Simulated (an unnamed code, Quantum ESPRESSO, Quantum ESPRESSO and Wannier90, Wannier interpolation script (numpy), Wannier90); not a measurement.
# SrCd: intrinsic spin Hall effect

Aim: the intrinsic spin Hall conductivity of SrCd and its change with filling.

Main program and level: Quantum ESPRESSO and Wannier90; PBE, plane waves, spinors with spin–orbit coupling; Wannier interpolation.

Most raw output is cut from this account.

**1. Starting point**

Symmetry: Pm-3m, No. 221, cubic system. Conventional cell: a = 4.003 Å, b = 4.003 Å, c = 4.003 Å, α = 90.00°, β = 90.00°, γ = 90.00°. Nearest to Sr lie 8 Cd at 3.47 Å. Nearest to Cd lie 8 Sr at 3.47 Å. Farther neighbours are not listed.

The cell is taken from the Crystallography Open Database. 

**2. Self-consistent run**

A spin Hall current needs spin–orbit coupling here, so the states are spinors from the start. The run fixes the density and the energy scale for the windows of the Wannier step.

scf.in reads:

```
&control
  calculation = 'scf', prefix = 'w', outdir = './tmp', pseudo_dir = './pseudo'
/
&system
  ibrav = 0, nat = 2, ntyp = 2
  ecutwfc = 104
  occupations = 'smearing', smearing = 'fd', degauss = 0.003675
  nbnd = 55
  noncolin = .true., lspinorb = .true.
/
&electrons
  conv_thr = 1e-09, mixing_beta = 0.4, mixing_mode = 'TF', electron_maxstep = 100
/
CELL_PARAMETERS angstrom
 4.00300000 0.00000000 0.00000000
 0.00000000 4.00300000 0.00000000
 0.00000000 0.00000000 4.00300000
ATOMIC_SPECIES
 Sr 1.0 Sr.upf
 Cd 1.0 Cd.upf
ATOMIC_POSITIONS crystal
 Sr 0.50000000 0.50000000 0.50000000
 Cd 0.00000000 0.00000000 0.00000000
K_POINTS automatic
 5 5 5 0 0 0
```

Command:

```
OMP_NUM_THREADS=1 mpirun -n 2 pw.x -nk 2 -in scf.in > scf.out
```

Wall time 68 s (2 MPI ranks of Arm Neoverse V2, shared host); 2.3 min of CPU time.

Numbers from this step:

```
Fermi energy : 9.256 eV
```

The run, held to time reversal, converged; its Fermi energy lies at 9.26 eV on this program's zero.

**3. States along a path**

A path that lies mostly off the mesh serves as the test of the interpolation.

bands.in reads:

```
&control
  calculation = 'bands', prefix = 'w', outdir = './tmp', pseudo_dir = './pseudo', verbosity = 'low'
/
&system
  ibrav = 0, nat = 2, ntyp = 2
  ecutwfc = 104
  occupations = 'smearing', smearing = 'fd', degauss = 0.003675
  nbnd = 55
  noncolin = .true., lspinorb = .true.
/
&electrons
  conv_thr = 1e-09, mixing_beta = 0.4, mixing_mode = 'TF', electron_maxstep = 100, diago_full_acc = .true.
/
CELL_PARAMETERS angstrom
 4.00300000 0.00000000 0.00000000
 0.00000000 4.00300000 0.00000000
 0.00000000 0.00000000 4.00300000
ATOMIC_SPECIES
 Sr 1.0 Sr.upf
 Cd 1.0 Cd.upf
ATOMIC_POSITIONS crystal
 Sr 0.50000000 0.50000000 0.50000000
 Cd 0.00000000 0.00000000 0.00000000
K_POINTS crystal_b
6
 0.00000000 0.00000000 0.00000000 10
 0.00000000 0.50000000 0.00000000 10
 0.50000000 0.50000000 0.00000000 10
 0.00000000 0.00000000 0.00000000 10
 0.50000000 0.50000000 0.50000000 10
 0.00000000 0.50000000 0.00000000 10
```

Command:

```
OMP_NUM_THREADS=1 mpirun -n 2 pw.x -nk 2 -in bands.in > bands.out
```

Run time: 5.3 min. Hardware: 2 MPI ranks.

**4. States on the Wannier mesh**

This interface needs every point of a uniform mesh, without symmetry, and many empty states for the outer window.

nscf.in reads:

```
&control
  calculation = 'nscf', prefix = 'w', outdir = './tmp', pseudo_dir = './pseudo', verbosity = 'low'
/
&system
  ibrav = 0, nat = 2, ntyp = 2
  ecutwfc = 104
  occupations = 'smearing', smearing = 'fd', degauss = 0.003675
  nbnd = 90
  noncolin = .true., lspinorb = .true.
  nosym = .true., noinv = .true.
/
&electrons
  conv_thr = 1e-09, mixing_beta = 0.4, mixing_mode = 'TF', electron_maxstep = 100, diago_full_acc = .true.
/
CELL_PARAMETERS angstrom
 4.00300000 0.00000000 0.00000000
 0.00000000 4.00300000 0.00000000
 0.00000000 0.00000000 4.00300000
ATOMIC_SPECIES
 Sr 1.0 Sr.upf
 Cd 1.0 Cd.upf
ATOMIC_POSITIONS crystal
 Sr 0.50000000 0.50000000 0.50000000
 Cd 0.00000000 0.00000000 0.00000000
K_POINTS crystal
64
 0.0000000000 0.0000000000 0.0000000000 0.01562500
 0.0000000000 0.0000000000 0.2500000000 0.01562500
 0.0000000000 0.0000000000 0.5000000000 0.01562500
 ... (the rest of the uniform mesh)
```

Command:

```
OMP_NUM_THREADS=1 mpirun -n 2 pw.x -nk 2 -in nscf.in > nscf.out
```

The job ended after 14 min (2 MPI ranks).

**5. The interface to Wannier90**

Overlaps between neighbouring points give spreads and the position operator; the spin matrices serve the spin current.

pw2wan.in reads:

```
&inputpp
  outdir = './tmp', prefix = 'w', seedname = 'w'
  write_mmn = .true., write_amn = .true., write_spn = .true., spn_formatted = .true.
/
```

Command:

```
OMP_NUM_THREADS=1 mpirun -n 2 pw2wannier90.x -in pw2wan.in > pw2wannier90.out
```

The job ended after 1.8 min (2 MPI ranks).

**6. Wannier90**

Wannier90 first disentangles the subspace, then fixes the gauge.

w.win reads:

```
num_wann = 36
num_bands = 74
exclude_bands = 1-16
dis_win_max = 35.85
dis_froz_max = 12.26
dis_num_iter = 200
dis_conv_tol = 1e-7
dis_mix_ratio = 0.8
num_iter = 200
conv_tol = 1e-6
conv_window = 4
num_print_cycles = 50
guiding_centres = true
spinors = true
spn_formatted = true
write_u_matrices = true
begin projections
f=0.500000,0.500000,0.500000:s;p;d
f=0.000000,0.000000,0.000000:s;p;d
end projections
begin unit_cell_cart
ang
 4.00300000 0.00000000 0.00000000
 0.00000000 4.00300000 0.00000000
 0.00000000 0.00000000 4.00300000
end unit_cell_cart
begin atoms_frac
Sr 0.50000000 0.50000000 0.50000000
Cd 0.00000000 0.00000000 0.00000000
end atoms_frac
mp_grid = 4 4 4
begin kpoints
 0.0000000000 0.0000000000 0.0000000000
 0.0000000000 0.0000000000 0.2500000000
 0.0000000000 0.0000000000 0.5000000000
 ... (the rest of the uniform mesh)
end kpoints
```

Command:

```
OMP_NUM_THREADS=1 mpirun -n 2 wannier90.x w > wannier90.out
```

This step gave:

| Item | Value |
| --- | --- |
| gauge-invariant spread | 41.61 Å² |
| diagonal spread | 0.003025 Å² |
| off-diagonal spread | 10.25 Å² |
| total spread | 51.87 Å² |

**7. Check of the interpolation**

Before any sum the model is held against the path.

w.win reads:

```
(the same file with)
geninterp = true
```

Command:

```
OMP_NUM_THREADS=1 postw90.x w > geninterp.out
```

Wannier model against the run's bands. Electronic bands along the path, in eV, zero at the Fermi level; # counts the bands kept:

| point | #1 | #2 | #3 | #4 | #5 | #6 | #7 | #8 |
| --- | --- | --- | --- | --- | --- | --- | --- | --- |
| Γ | -5.72 | -5.72 | 1.44 | 1.44 | 1.44 | 1.44 | 4.25 | 4.25 |
| halfway | -5.01 | -5.01 | -0.01 | -0.01 | 1.61 | 1.61 | 2.87 | 2.87 |
| X | -3.50 | -3.50 | -2.33 | -2.33 | 1.83 | 1.83 | 2.27 | 2.27 |
| halfway | -3.32 | -3.32 | -1.48 | -1.48 | 1.12 | 1.12 | 2.10 | 2.10 |
| M | -3.03 | -3.03 | 0.04 | 0.04 | 0.09 | 0.09 | 1.22 | 1.22 |
| halfway | -4.40 | -4.40 | 0.15 | 0.15 | 0.64 | 0.64 | 2.44 | 2.44 |
| Γ | -5.72 | -5.72 | 1.44 | 1.44 | 1.44 | 1.44 | 4.25 | 4.25 |
| halfway | -3.89 | -3.89 | 0.53 | 0.53 | 0.67 | 0.67 | 1.28 | 1.28 |
| R | -0.81 | -0.81 | -0.66 | -0.66 | -0.64 | -0.64 | -0.64 | -0.64 |
| halfway | -3.00 | -3.00 | -0.95 | -0.95 | 0.50 | 0.50 | 2.77 | 2.77 |
| X | -3.50 | -3.50 | -2.33 | -2.33 | 1.83 | 1.83 | 2.27 | 2.27 |

The same for DFT:

| point | #1 | #2 | #3 | #4 | #5 | #6 | #7 | #8 |
| --- | --- | --- | --- | --- | --- | --- | --- | --- |
| Γ | -5.72 | -5.72 | 1.44 | 1.44 | 1.44 | 1.44 | 3.78 | 3.78 |
| X | -3.50 | -3.50 | -2.33 | -2.33 | 1.83 | 1.83 | 2.27 | 2.27 |
| M | -3.03 | -3.03 | 0.04 | 0.04 | 0.09 | 0.09 | 1.22 | 1.22 |
| Γ | -5.72 | -5.72 | 1.44 | 1.44 | 1.44 | 1.44 | 3.78 | 3.78 |
| R | -0.81 | -0.81 | -0.66 | -0.66 | -0.64 | -0.64 | -0.64 | -0.64 |
| X | -3.50 | -3.50 | -2.33 | -2.33 | 1.83 | 1.83 | 2.27 | 2.27 |

Read from the output:

| Item | Value |
| --- | --- |
| miss along the path near the Fermi energy, r.m.s. | 0.024 eV |
| miss along the path near the Fermi energy, largest | 0.0691 eV |

**8. Sums over the zone**

Now the model is summed over the zone. Several meshes show the convergence; the finer ones use the symmetry of the state to skip equivalent points.

A script takes Wannier90's subspace and gauge as they are, with no iterations of its own, and reads the exact spin matrices. Pairs of states closer than 0.02 eV are damped in the spin and orbital sums (the key broadening serves the optics alone). Meshes are rounded to multiples of the Wannier mesh, and the results are averaged over the point group, which imposes its zeros and equalities. 

berry.in reads:

```
seed = w
model = wannier90
reduce_mesh = true
fermi_energy = 9.25636
temperature = 100
threads = 2
electrons = 14
meshes = 24 24 24  52 52 52  80 80 80
outer_window = 0.17 35.85
frozen_window = 0.17 12.26
broadening = 0.2
```

Command:

```
python berry.py berry.in
```

It took 49 s on 2 threads; peak memory 0.36 GiB; 96 s of CPU time.

Counting electrons on the dense mesh moves the Fermi energy by +68 meV from the typed one; the mesh and smearing of the self-consistent run and the miss of the model all enter. All sums of the script use the moved value.

The model follows the run's bands within 1.5 eV of the Fermi energy to 24 meV r.m.s. and 69 meV at worst, inside the 50 and 400 meV that were set as limits.

On the meshes from coarse to fine the spin Hall component z:xy at 100 K reads 76, 70 and 69 (hbar/e) S/cm. The last step changes it by under 1 %.

T = 100 K, mesh [80, 80, 80]. The spin Hall conductivity, z:xy = x:yz = y:zx by shift of the Fermi energy, zero at the neutral filling:

| shift of the Fermi energy (eV) | spin Hall conductivity, z:xy = x:yz = y:zx ((hbar/e) S/cm) |
| --- | --- |
| -1.50 | 10.8 |
| -1.40 | 11.8 |
| -1.30 | 13 |
| -1.20 | 14.3 |
| -1.10 | 16.9 |
| -1.00 | 22.1 |
| -0.90 | 33.1 |
| -0.80 | 53.1 |
| -0.65 | 0.3 |
| -0.55 | -17.3 |
| -0.45 | -10 |
| -0.35 | 0.7 |
| -0.25 | 4.1 |
| -0.15 | 4 |
| -0.05 | 1 |
| 0.00 | 69.2 |
| 0.05 | 143 |
| 0.15 | 162 |
| 0.25 | 166 |
| 0.35 | 169 |
| 0.45 | 173 |
| 0.55 | 187 |
| 0.65 | 210 |
| 0.80 | 212 |
| 0.90 | 137 |
| 1.00 | 17.1 |
| 1.10 | -61.5 |
| 1.20 | -96.7 |
| 1.30 | -85.4 |
| 1.40 | -26 |
| 1.50 | -12.9 |

The orbital current is built from atom-centred L of all projected shells; its size, and at times its sign, hang on that choice and on the model.

T = 100 K, mesh [80, 80, 80]. Table of orbital Hall conductivity, z:xy = x:yz = y:zx by shift of the Fermi energy, zero at the neutral filling:

| shift of the Fermi energy (eV) | orbital Hall conductivity, z:xy = x:yz = y:zx ((hbar/e) S/cm) |
| --- | --- |
| -1.50 | 376 |
| -1.35 | 390 |
| -1.20 | 407 |
| -1.05 | 428 |
| -0.95 | 447 |
| -0.80 | 483 |
| -0.65 | 490 |
| -0.50 | 687 |
| -0.35 | 1204 |
| -0.20 | 1488 |
| -0.05 | 1522 |
| 0.00 | 1447 |
| 0.05 | 1342 |
| 0.20 | 1206 |
| 0.35 | 1129 |
| 0.50 | 1058 |
| 0.65 | 950 |
| 0.80 | 719 |
| 0.95 | 509 |
| 1.05 | 523 |
| 1.20 | 634 |
| 1.35 | 838 |
| 1.50 | 1056 |

Lorentzian half width 0.2 eV; sound only where both levels lie in the frozen window. Interband conductivity, Re xx = Re yy = Re zz against photon energy:

photon energy (eV), interband conductivity, Re xx = Re yy = Re zz (S/cm) and a bar from the least value:
```
    0.000       1645 ####
    0.200       2009 #########
    0.400       2793 ###################
    0.600       3610 ##############################
    0.800       3646 ##############################
    1.000       2932 #####################
    1.200       2454 ##############
    1.400       2359 #############
    1.600       2504 ###############
    1.800       2690 #################
    2.000       2677 #################
    2.200       2529 ###############
    2.400       2294 ############
    2.600       2018 #########
    2.800       1865 #######
    3.000       1904 #######
    3.200       2019 #########
    3.400       1968 ########
    3.600       1858 #######
    3.800       1824 ######
    4.000       1928 ########
    4.200       2145 ##########
    4.400       2247 ############
    4.600       2391 ##############
    4.800       2303 ############
    5.000       2009 #########
    5.200       1735 #####
    5.400       1510 ##
    5.600       1378 
    5.800       1355 
    6.000       1419 #
```

**9. Spin Hall conductivity by postw90**

postw90 gives one component by its own formula, as a check of size and sign.

w.win reads:

```
(the same file with)
berry = true
berry_task = shc
shc_method = qiao
berry_kmesh = 12 12 12
shc_alpha = 1
shc_beta = 2
shc_gamma = 3
kubo_adpt_smr = false
kubo_smr_fixed_en_width = 0.05
fermi_energy_min = 8.2564
fermi_energy_max = 10.2564
fermi_energy_step = 0.1
```

Command:

```
OMP_NUM_THREADS=1 mpirun -n 2 postw90.x w > shc.out
```

T = 0 K, mesh [12, 12, 12]. Spin Hall conductivity, z:xy against shift of the Fermi energy, zero at the Fermi energy typed for the model:

| shift of the Fermi energy (eV) | spin Hall conductivity, z:xy ((hbar/e) S/cm) |
| --- | --- |
| -1.000 | 11.9 |
| -0.900 | 13.2 |
| -0.800 | 192 |
| -0.700 | 213 |
| -0.600 | 8.3 |
| -0.500 | -12.2 |
| -0.400 | 25.3 |
| -0.300 | 3.7 |
| -0.200 | 25.7 |
| -0.100 | -28.9 |
| 0.000 | 501 |
| 0.100 | 535 |
| 0.200 | 93.2 |
| 0.300 | 123 |
| 0.400 | 120 |
| 0.500 | 551 |
| 0.600 | 424 |
| 0.700 | -2.5 |
| 0.800 | -16.2 |
| 0.900 | -15.5 |
| 1.000 | 847 |

The scan is centred on the Fermi energy typed for the model. At zero temperature and on this coarse mesh it is a rough check: at zero shift it gives 501, and the dense sum at 100 K gave 69.2 for this component, at a Fermi energy moved by +68 meV. The two also damp close pairs of states differently (0.05 and 0.02 eV), which matters where spin–orbit splittings are that small.

**10. By hand**

The volume an atom is 32.07 Å³, and its cube root, d = 3.18 Å, serves as a length scale. One conductance quantum over that length gives (e²/h)/d = 3.874×10⁻⁵ S / 3.18×10⁻⁸ cm = 1218 S/cm. The computed 69 (ħ/e) × S/cm is 0.06 of that. For a sample with a resistivity of 50 μΩ cm (σ = 2×10⁴ S/cm, a value assumed for the example) the spin Hall angle, θ = (2e/ħ) σ_s/σ, would be 2 × 69/20000 = 0.69 %; authors who leave out the factor 2 quote half of that.

**11. Outcome**

```
spin Hall conductivity z:xy (spin:current,field) at 100 K                       : 69 (hbar/e) S/cm
orbital Hall conductivity z:xy at 100 K, atom-centred L of all projected shells : 1447 (hbar/e) S/cm
Wannier functions                                                               : 36, miss along the path 24 meV r.m.s. near the Fermi energy
```

**Reading.** The spin Hall conductivity z:xy is 69 (hbar/e) S/cm, a small value. Within ±1.0 eV this spin Hall component is largest in size, about 228, with the Fermi energy shifted by 0.75 eV; away from zero shift the mesh wasn't checked. Only the intrinsic part is computed; wherever there are carriers, scattering adds side-jump and skew parts of either sign.

[Logs and program files are shortened in this print: banners, set-up blocks, solver, clock and traceback lines can be left out without a mark of their own.]

[Logs are printed without paths, hosts, clocks, repeated set-up lines and the standing remarks that a program may print on its own settings, such as how far it seeks lower states.]

[Hosts, paths, dates, database ids (printed as entryN), source tags and the programs' standing remarks are cut or masked in the printed files.]

[Where a cell is said to come from a database of computed structures, the database is the Materials Project.]

[Lattice constants of own cells that a recipe calls measured were typed without a cited source.]

[This study's Quantum ESPRESSO runs used version 7.5.]
